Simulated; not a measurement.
## Angle-resolved view of the (001) face of hcp Re (8-atom slab)

How far below the vacuum do the levels of the (001) face of hcp Re (8-atom slab) lie, and where along the normal do they sit? Spin–orbit coupling is left out of the bands unless a step names it.

Method: DFT, PBEsol, plane-wave PAW, default files, scalar-relativistic.

### Step 1. Set-up

The cell holds 8 atoms: 8 Re. Cell: a = 2.761 Å, b = 2.761 Å, c = 29.604 Å, α = 90.0°, β = 90.0°, γ = 120.0°. It derives from Re. How the cell was made: stoichiometric; both faces alike. Regions: L1, 1 atom (1 Re); L2, 1 atom (1 Re); L3, 1 atom (1 Re); mid, 2 atoms (2 Re); rest, 3 atoms (3 Re). Vacuum lies along c.

### Step 2. Relaxing the atoms

The cut or typed positions aren't at rest, and spectra shift with geometry, so the relaxation comes first. 2 atoms are held to stand for the bulk.

The input, input.yaml:

```yaml
crystal:
  lattice:
    - [2.7608, 0.0, 0.0]
    - [-1.3804, 2.3909229348, 0.0]
    - [0.0, 0.0, 29.6037]
  atoms:
    - { symbol: Re, position: [0.333333333, 0.666666667, 0.763543071] }
    - { symbol: Re, position: [0.666666667, 0.333333333, 0.68824505] }
    - { symbol: Re, position: [0.333333333, 0.666666667, 0.61294703] }
    - { symbol: Re, position: [0.666666667, 0.333333333, 0.53764901] }
    - { symbol: Re, position: [0.333333333, 0.666666667, 0.46235099] }
    - { symbol: Re, position: [0.666666667, 0.333333333, 0.38705297] }
    - { symbol: Re, position: [0.333333333, 0.666666667, 0.31175495] }
    - { symbol: Re, position: [0.666666667, 0.333333333, 0.236456929] }
kpoints:
  mp_grid: { grid: [12, 12, 1] }
scf:
  occupations: { method: fermi_dirac, width: 0.05 }
  n_extra_bands: 8
hamiltonian:
  xc: pbesol
  pseudopotentials: { kind: paw }
output:
  forces: true
  write_potential: true
  volumetric_format: []
relax:
  f_tol: 0.03
  max_steps: 45
  constraints: [{ sites: [3, 4] }]
```

Command:

```sh
$ dft run input.yaml --threads 4 --pin off --max-ram 12288MiB --backend cpu --events-out ev --progress --plain --runs-dir out
```

Then come: layer-resolved bands, DOS and potential. Settings of the main run: cutoff 420 eV, 18×18×1 k-mesh, Fermi-Dirac occupations, smearing width 0.05 eV, photon energies (21.2, 40.8, 900, 1486.7, 9251.7) eV, gaussian fwhm 0.2 eV, lorentzian fwhm at zero 0.05 eV, sample temperature 300 K, light unpolarised, analyser angle 54.7 deg from the beam (unpolarised) or the polarisation (linear), emission gaussian fwhm 0.3 eV, emission angle 30 deg from the normal, DOS method Gaussian, spectral half width 0.15 eV, supercell matrix ([1, 0, 0], [0, 1, 0], [0, 0, 1]), primitive lattice ([2.7608, 0.0, 0.0], [-1.3804, 2.390923, 0.0], [0.0, 0.0, 29.6037]) Å, paw.

**Question.** What will these runs give for the work function and states held at the top?

The Fermi level of the (001) face of hcp Re (8-atom slab) lies 5.04 eV below the vacuum. 3 levels of weight over 0.3 between −3.0 and 0.8 eV at the labelled points keep to the outer layers (over 36 % in the top region, under 6 % in the middle), as surface states do (in so thin a slab a quantum-well level with a node in the middle can look the same); of these the nearest to the zero is at -1.52 eV (K). At 21.2 eV the valence spectrum has its highest listed peaks within 10.8 eV at 1.2 eV (Re 5d), 2.0 eV (Re 5d), 3.6 eV (Re 5d) and 5.2 eV (Re 5d).

- work function: 5.04 eV
- states held at the top: -1.52 eV at K (50 % on each face); -1.54 eV at K (48 % on each face); -1.54 eV at K (48 % on each face)
- Re 5d centre of the filled part above −10 eV, from the plotted curve, middle: -2.94 eV
- Re 5d centre of the filled part above −10 eV, from the plotted curve, layer 3: -2.89 eV
- Re 5d centre of the filled part above −10 eV, from the plotted curve, layer 1: -2.47 eV

At 1486.7 eV the valence spectrum has its highest listed peaks within 11.2 eV at 1.2 eV (Re 5d), 2.0 eV (Re 5d), 3.6 eV (Re 5d) and 5.2 eV (Re 5d). The shell named is the one with most of the intensity, cross sections included, not always the one with most states there. Small or evenly spaced maxima in the DOS and spectra can be ripples of the k-mesh or the slab's few quantum-well levels. Spin–orbit coupling is left out, which matters for the heavy atoms here.

What the underlying runs cost (PBEsol, Re, 8 atoms, cutoff 420 eV), all on 4 threads of Arm Neoverse V1, shared host:

| run | k-mesh | wall time |
| --- | --- | --- |
| relaxation of atoms | 12×12×1 | 19 s |
| SCF, states at listed k-points, fields at the nuclei and DOS | 18×18×1 | 21 s |

[Logs are printed without paths, hosts, clocks, repeated set-up lines and the standing remarks that a program may print on its own settings, such as how far it seeks lower states.]

[Hosts, paths, dates, database ids (printed as entryN), source tags and the programs' standing remarks are cut or masked in the printed files.]

[Maps of the electrostatic potential energy from the program leave out the sawtooth potential of an applied field or a dipole correction, so their vacuum need not be flat; work functions include it.]
